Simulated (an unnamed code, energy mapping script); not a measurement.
# Spin model of CrSBr monolayer from collinear orders, part 2 of 2

Aim: the exchange couplings of CrSBr monolayer from the energies of a few collinear orders, and the ordering temperature that they give.

PBE with U = 3.15 eV on Cr d, ortho-atomic projectors; plane waves, U on orthogonalised atomic orbitals unless named otherwise, collinear spin, no spin–orbit coupling.

So far. Step 4 (Run 2 (compensated +−+−; cell A, 12 atoms)): The run ends antiferromagnetic, 69.31 meV a magnetic atom above the parallel order of its cell. Step 5 (Uncompensated +++− start in cell A (12 atoms)): The run ends ferrimagnetic, 49.03 meV a magnetic atom above the parallel order of its cell.

## 6. Run 4 (parallel; cell B, 6 atoms)

The parallel order again, as the reference for this cell.

Input file input.yaml:

```yaml
crystal:
  lattice:
    - [3.540456, 0.0, 0.0]
    - [0.0, 4.755472, 0.0]
    - [0.0, 0.0, 20.607928]
  atoms:
    - { symbol: Cr, position: [0.5, 0.0, 0.45061], spin: 3.0 }
    - { symbol: S, position: [0.5, 0.5, 0.471284] }
    - { symbol: S, position: [0.0, 0.0, 0.528716] }
    - { symbol: Br, position: [0.0, 0.0, 0.363938] }
    - { symbol: Cr, position: [0.0, 0.5, 0.54939], spin: 3.0 }
    - { symbol: Br, position: [0.5, 0.5, 0.636062] }
magnetization:
  spin_polarized: true
kpoints:
  mp_grid: { grid: [8, 6, 1] }
hamiltonian:
  xc: pbe
  hubbard:
    sites:
      - { species: Cr, l: d, u_eff: 3.15 }
      - { site: 0, l: d, u_eff: 3.15, starting_ns: [{ spin: up, occupation_matrix: cr1_major }, { spin: down, occupation_matrix: cr1_minor }] }
      - { site: 4, l: d, u_eff: 3.15, starting_ns: [{ spin: up, occupation_matrix: cr5_major }, { spin: down, occupation_matrix: cr5_minor }] }
    projectors: ortho-atomic
    occupation_matrices:
      cr1_major:
        matrix:
          - [0.861, 0.0, 0.0, -0.215, 0.0]
          - [0.0, 0.528, 0.0, 0.0, 0.0]
          - [0.0, 0.0, 0.98, 0.0, 0.0]
          - [-0.215, 0.0, 0.0, 0.62, 0.0]
          - [0.0, 0.0, 0.0, 0.0, 0.987]
      cr1_minor:
        matrix:
          - [0.107, 0.0, 0.0, 0.079, 0.0]
          - [0.0, 0.262, 0.0, 0.0, 0.0]
          - [0.0, 0.0, 0.063, 0.0, 0.0]
          - [0.079, 0.0, 0.0, 0.208, 0.0]
          - [0.0, 0.0, 0.0, 0.0, 0.064]
      cr5_major:
        matrix:
          - [0.861, 0.0, 0.0, -0.215, 0.0]
          - [0.0, 0.528, 0.0, 0.0, 0.0]
          - [0.0, 0.0, 0.98, 0.0, 0.0]
          - [-0.215, 0.0, 0.0, 0.62, 0.0]
          - [0.0, 0.0, 0.0, 0.0, 0.987]
      cr5_minor:
        matrix:
          - [0.107, 0.0, 0.0, 0.079, 0.0]
          - [0.0, 0.262, 0.0, 0.0, 0.0]
          - [0.0, 0.0, 0.063, 0.0, 0.0]
          - [0.079, 0.0, 0.0, 0.208, 0.0]
          - [0.0, 0.0, 0.0, 0.0, 0.064]
scf:
  occupations: { method: fermi_dirac, width: 0.05 }
output:
  eigenvalues: true
```

On the command line:

```sh
$ dft run input.yaml --threads 4 --pin off --max-ram 8192MiB --backend cpu --events-out ev --progress --plain --runs-dir out
```

Numbers of over 12 decimals in the logs are rounded to 6 here.

What it wrote:

```text
[...]
Crystal: 6 atoms, lattice volume = 346.966 Å³
Basis set: ecut = 420 eV, 6737 PW (Γ)
Bands: 36, of which v1, the nominal top of the filled ones, is band 27 counted from 1 (26 counted from 0)
Symmetry: 8 space group operations
[...]
k-points: 20 of 48
[...]
Starting moments: Σ|m| = 6 μB on 2 of 6 sites
[...]
k-point 1 ↑: bands = [... 23 lower, -3.7260, -3.2434, -3.1272, -2.6367, -2.5053, -2.0667, -1.9520, -0.5959, ... 5 higher]
  k-point 2 ↑: bands = [... 23 lower, -3.7559, -2.9191, -2.8051, -2.7869, -2.7500, -2.1604, -2.0766, 0.1968, ... 5 higher]
  k-point 19 ↓: bands = [... 23 lower, -2.9544, 1.5801, 1.5801, 2.0440, 2.0440, 2.2015, 2.2015, 2.7169, ... 5 higher]
Occupation matrices written to <dir>
[key lines of the parts left out:]
SCF converged after 15 iterations
Magnetization: 6.0000 μB (30.0000 up, 24.0000 down)
Free energy (F): -14126.899372 eV
Fermi energy:    -1.424090 eV
```

Run time: 13 s. Hardware: 4 threads of Arm Neoverse V2, shared host; peak memory 1 GiB.

The run ends ferromagnetic. For each magnetic atom its energy differs from the parallel run of the first cell by 2.33 meV, an error that one common reference would have brought in.

## 7. Compensated +− start in cell B (6 atoms)

This order reverses 0 of the 2 neighbours at 3.54 Å, 4 of the 4 neighbours at 3.60 Å and 0 of the 2 neighbours at 4.75 Å, counted for an average magnetic atom.

input.yaml, as its differences from that of step 6:

```diff
@@ -10,3 +10,3 @@
     - { symbol: Br, position: [0.0, 0.0, 0.363938] }
-    - { symbol: Cr, position: [0.0, 0.5, 0.54939], spin: 3.0 }
+    - { symbol: Cr, position: [0.0, 0.5, 0.54939], spin: -3.0 }
     - { symbol: Br, position: [0.5, 0.5, 0.636062] }
@@ -22,3 +22,3 @@
       - { site: 0, l: d, u_eff: 3.15, starting_ns: [{ spin: up, occupation_matrix: cr1_major }, { spin: down, occupation_matrix: cr1_minor }] }
-      - { site: 4, l: d, u_eff: 3.15, starting_ns: [{ spin: up, occupation_matrix: cr5_major }, { spin: down, occupation_matrix: cr5_minor }] }
+      - { site: 4, l: d, u_eff: 3.15, starting_ns: [{ spin: up, occupation_matrix: cr5_minor }, { spin: down, occupation_matrix: cr5_major }] }
     projectors: ortho-atomic
```

What it wrote:

```text
[...]
Crystal: 6 atoms, lattice volume = 346.966 Å³
Basis set: ecut = 420 eV, 6737 PW (Γ)
Bands: 36, of which v1, the nominal top of the filled ones, is band 27 counted from 1 (26 counted from 0)
Symmetry: 4 space group operations
[...]
k-points: 20 of 48
[...]
Starting moments: Σ|m| = 6 μB on 2 of 6 sites
[...]
k-point 1 ↑: bands = [... 23 lower, -2.8345, -2.5693, -2.2550, -1.9594, -0.2127, 0.5180, 1.2037, 1.6313, ... 5 higher]
  k-point 2 ↑: bands = [... 23 lower, -2.8974, -2.7600, -2.2639, -2.1465, 0.3926, 0.6038, 1.1847, 1.9156, ... 5 higher]
  k-point 19 ↓: bands = [... 23 lower, -3.2865, -3.0602, -2.9821, -2.6203, 0.2160, 1.0374, 2.0449, 2.1180, ... 5 higher]
Occupation matrices written to <dir>
[key lines of the parts left out:]
SCF converged after 20 iterations
Magnetization: 0.0000 μB (27.0000 up, 27.0000 down)
Free energy (F): -14126.779638 eV
Fermi energy:    -1.411689 eV
```

Wall time 21 s (4 threads); peak memory 0.89 GiB.

The run ends antiferromagnetic, 59.86 meV a magnetic atom above the parallel order of its cell.

## 8. Run 6 (parallel; cell C, 12 atoms)

A new cell needs its own zero of energy.

input.yaml, as its differences from that of step 7:

```diff
@@ -3,3 +3,3 @@
     - [3.540456, 0.0, 0.0]
-    - [0.0, 4.755472, 0.0]
+    - [0.0, 9.510944, 0.0]
     - [0.0, 0.0, 20.607928]
@@ -7,7 +7,13 @@
     - { symbol: Cr, position: [0.5, 0.0, 0.45061], spin: 3.0 }
-    - { symbol: S, position: [0.5, 0.5, 0.471284] }
+    - { symbol: Cr, position: [0.5, 0.5, 0.45061], spin: 3.0 }
+    - { symbol: S, position: [0.5, 0.25, 0.471284] }
+    - { symbol: S, position: [0.5, 0.75, 0.471284] }
     - { symbol: S, position: [0.0, 0.0, 0.528716] }
+    - { symbol: S, position: [0.0, 0.5, 0.528716] }
     - { symbol: Br, position: [0.0, 0.0, 0.363938] }
-    - { symbol: Cr, position: [0.0, 0.5, 0.54939], spin: -3.0 }
-    - { symbol: Br, position: [0.5, 0.5, 0.636062] }
+    - { symbol: Br, position: [0.0, 0.5, 0.363938] }
+    - { symbol: Cr, position: [0.0, 0.25, 0.54939], spin: 3.0 }
+    - { symbol: Cr, position: [0.0, 0.75, 0.54939], spin: 3.0 }
+    - { symbol: Br, position: [0.5, 0.25, 0.636062] }
+    - { symbol: Br, position: [0.5, 0.75, 0.636062] }
 magnetization:
@@ -15,3 +21,3 @@
 kpoints:
-  mp_grid: { grid: [8, 6, 1] }
+  mp_grid: { grid: [8, 3, 1] }
 hamiltonian:
@@ -22,3 +28,5 @@
       - { site: 0, l: d, u_eff: 3.15, starting_ns: [{ spin: up, occupation_matrix: cr1_major }, { spin: down, occupation_matrix: cr1_minor }] }
-      - { site: 4, l: d, u_eff: 3.15, starting_ns: [{ spin: up, occupation_matrix: cr5_minor }, { spin: down, occupation_matrix: cr5_major }] }
+      - { site: 1, l: d, u_eff: 3.15, starting_ns: [{ spin: up, occupation_matrix: cr1_major }, { spin: down, occupation_matrix: cr1_minor }] }
+      - { site: 8, l: d, u_eff: 3.15, starting_ns: [{ spin: up, occupation_matrix: cr5_major }, { spin: down, occupation_matrix: cr5_minor }] }
+      - { site: 9, l: d, u_eff: 3.15, starting_ns: [{ spin: up, occupation_matrix: cr5_major }, { spin: down, occupation_matrix: cr5_minor }] }
     projectors: ortho-atomic
```

What it wrote:

```text
[...]
Crystal: 12 atoms, lattice volume = 693.932 Å³
Basis set: ecut = 420 eV, 13485 PW (Γ)
Bands: 72, of which v1, the nominal top of the filled ones, is band 54 counted from 1 (53 counted from 0)
Symmetry: 16 space group operations
[...]
k-points: 10 of 24
[...]
Starting moments: Σ|m| = 12 μB on 4 of 12 sites
[...]
k-point 1 ↑: bands = [... 50 lower, -2.9192, -2.8050, -2.7870, -2.7500, -2.6367, -2.5053, -2.1604, -2.0766, ... 14 higher]
  k-point 2 ↑: bands = [... 50 lower, -2.9053, -2.9053, -2.5724, -2.5724, -2.4154, -2.3114, -2.3114, -2.1628, ... 14 higher]
  k-point 9 ↓: bands = [... 50 lower, 1.2808, 1.2808, 1.8272, 1.8272, 2.0194, 2.0194, 2.0677, 2.0677, ... 14 higher]
Occupation matrices written to <dir>
[key lines of the parts left out:]
SCF converged after 14 iterations
Magnetization: 12.0000 μB (60.0000 up, 48.0000 down)
Free energy (F): -28253.798744 eV
Fermi energy:    -1.424090 eV
```

Wall time 24 s (4 threads); peak memory 2 GiB.

The run ends ferromagnetic. For each magnetic atom its energy differs from the parallel run of the first cell by 2.33 meV, an error that one common reference would have brought in.

## 9. Run 7 (compensated +−+−; cell C, 12 atoms)

This order reverses 0 of the 2 neighbours at 3.54 Å, 2 of the 4 neighbours at 3.60 Å and 2 of the 2 neighbours at 4.75 Å, counted for an average magnetic atom.

input.yaml, as its differences from that of step 8:

```diff
@@ -7,3 +7,3 @@
     - { symbol: Cr, position: [0.5, 0.0, 0.45061], spin: 3.0 }
-    - { symbol: Cr, position: [0.5, 0.5, 0.45061], spin: 3.0 }
+    - { symbol: Cr, position: [0.5, 0.5, 0.45061], spin: -3.0 }
     - { symbol: S, position: [0.5, 0.25, 0.471284] }
@@ -15,3 +15,3 @@
     - { symbol: Cr, position: [0.0, 0.25, 0.54939], spin: 3.0 }
-    - { symbol: Cr, position: [0.0, 0.75, 0.54939], spin: 3.0 }
+    - { symbol: Cr, position: [0.0, 0.75, 0.54939], spin: -3.0 }
     - { symbol: Br, position: [0.5, 0.25, 0.636062] }
@@ -28,5 +28,5 @@
       - { site: 0, l: d, u_eff: 3.15, starting_ns: [{ spin: up, occupation_matrix: cr1_major }, { spin: down, occupation_matrix: cr1_minor }] }
-      - { site: 1, l: d, u_eff: 3.15, starting_ns: [{ spin: up, occupation_matrix: cr1_major }, { spin: down, occupation_matrix: cr1_minor }] }
+      - { site: 1, l: d, u_eff: 3.15, starting_ns: [{ spin: up, occupation_matrix: cr1_minor }, { spin: down, occupation_matrix: cr1_major }] }
       - { site: 8, l: d, u_eff: 3.15, starting_ns: [{ spin: up, occupation_matrix: cr5_major }, { spin: down, occupation_matrix: cr5_minor }] }
-      - { site: 9, l: d, u_eff: 3.15, starting_ns: [{ spin: up, occupation_matrix: cr5_major }, { spin: down, occupation_matrix: cr5_minor }] }
+      - { site: 9, l: d, u_eff: 3.15, starting_ns: [{ spin: up, occupation_matrix: cr5_minor }, { spin: down, occupation_matrix: cr5_major }] }
     projectors: ortho-atomic
```

What it wrote:

```text
[...]
Crystal: 12 atoms, lattice volume = 693.932 Å³
Basis set: ecut = 420 eV, 13485 PW (Γ)
Bands: 72, of which v1, the nominal top of the filled ones, is band 54 counted from 1 (53 counted from 0)
Symmetry: 4 space group operations
[...]
k-points: 10 of 24
[...]
Starting moments: Σ|m| = 12 μB on 4 of 12 sites
[...]
k-point 1 ↑: bands = [... 50 lower, -2.3062, -2.2961, -2.1958, -1.9758, -0.3385, 0.3411, 0.4611, 0.5235, ... 14 higher]
  k-point 2 ↑: bands = [... 50 lower, -2.3470, -2.2892, -2.2012, -1.9528, -0.2409, -0.1768, 0.0979, 0.2236, ... 14 higher]
  k-point 9 ↓: bands = [... 50 lower, -2.9556, -2.9556, -2.4925, -2.4925, -0.1648, -0.1648, 0.3605, 0.3605, ... 14 higher]
Occupation matrices written to <dir>
[key lines of the parts left out:]
SCF converged after 15 iterations
Magnetization: 0.0000 μB (54.0000 up, 54.0000 down)
Free energy (F): -28253.638052 eV
Fermi energy:    -1.137946 eV
```

Wall time 14 s (4 threads); peak memory 2 GiB; 56 s of CPU time.

The run ends antiferromagnetic, 40.16 meV a magnetic atom above the parallel order of its cell.

## 10. From energies to couplings

Each energy difference is a sum of couplings weighted by the pairs that the order reverses. A few near shells are fitted to the differences by least squares. Energies are those extrapolated to zero occupation width, not the free energies F.

The orders that converged (zero: parallel moments in the same cell):

| order | atoms | energy (meV a magnetic atom) | moments (μB) | moments kept as typed | opposed neighbours at 3.54, 3.60, 4.75 Å |
| --- | --- | --- | --- | --- | --- |
| parallel in cell A | 12 | 0.00 | 2.92 | yes | 0, 0, 0 |
| compensated +−+− in cell A | 12 | 69.31 | 2.86 | yes | 2, 2, 2 |
| uncompensated +++− in cell A | 12 | 49.03 | 2.83 to 2.89 | yes | 1, 2, 1 |
| parallel in cell B | 6 | 0.00 | 2.91 | yes | 0, 0, 0 |
| compensated +− in cell B | 6 | 59.86 | 2.86 | yes | 0, 4, 0 |
| parallel in cell C | 12 | 0.00 | 2.91 | yes | 0, 0, 0 |
| compensated +−+− in cell C | 12 | 40.16 | 2.90 | yes | 0, 2, 2 |

Fitted to E = −Σ J e·e over ordered pairs of unit vectors (J > 0 favours parallel moments):

| pair | distance (Å) | neighbours | J (meV) |
| --- | --- | --- | --- |
| Cr–Cr | 3.54 | 2 | 7.23 |
| Cr–Cr | 3.60 | 4 | 7.47 |
| Cr–Cr | 4.75 | 2 | 2.57 |

These orders cannot tell some unfitted shells from fitted ones: the value at 3.54 Å holds J(3.54) − 2 J(5.93), the value at 3.60 Å holds J(3.60) + J(6.16) + J(7.63) and the value at 4.75 Å holds J(4.75) + 2 J(5.93); other unfitted shells add to the values wholly or in part. No temperature is drawn.

## 11. Summary of results

| Quantity | Value |
| --- | --- |
| lowest order tried | parallel |
| largest fitted value (a combination of shells), Cr–Cr at 3.60 Å | 7.47 meV |

**Reading.** Of the orders tried, CrSBr monolayer prefers parallel moments under PBE+U (3.15 eV). The largest fitted value is 7.5 meV, at 3.60 Å. It is a combination of shells that these orders cannot split, so neither its size nor its sign can be laid on that pair alone. The orders also reverse pairs at 5.93 and 6.16 Å, which are not fitted, so the fitted values hold their part too. No fitted order reverses the pairs at 7.08 Å, so their coupling is unknown and is set to zero in the model. The 4 differences hold only 3 independent equations for a pair model, so the fit of 3 couplings has none to spare and its small miss tests the pair form alone. In the fitted orders moments change by up to 2.9 % against the parallel run of the same cell, so their size stays put. With a near shell that the orders cannot separate, no temperature is given.

[Logs and program files are shortened in this print: banners, set-up blocks, solver, clock and traceback lines can be left out without a mark of their own.]

[Logs are printed without paths, hosts, clocks, repeated set-up lines and the standing remarks that a program may print on its own settings, such as how far it seeks lower states.]

[Hosts, paths, dates, database ids (printed as entryN), source tags and the programs' standing remarks are cut or masked in the printed files.]

[Where a cell is said to come from a database of computed structures, the database is the Materials Project.]
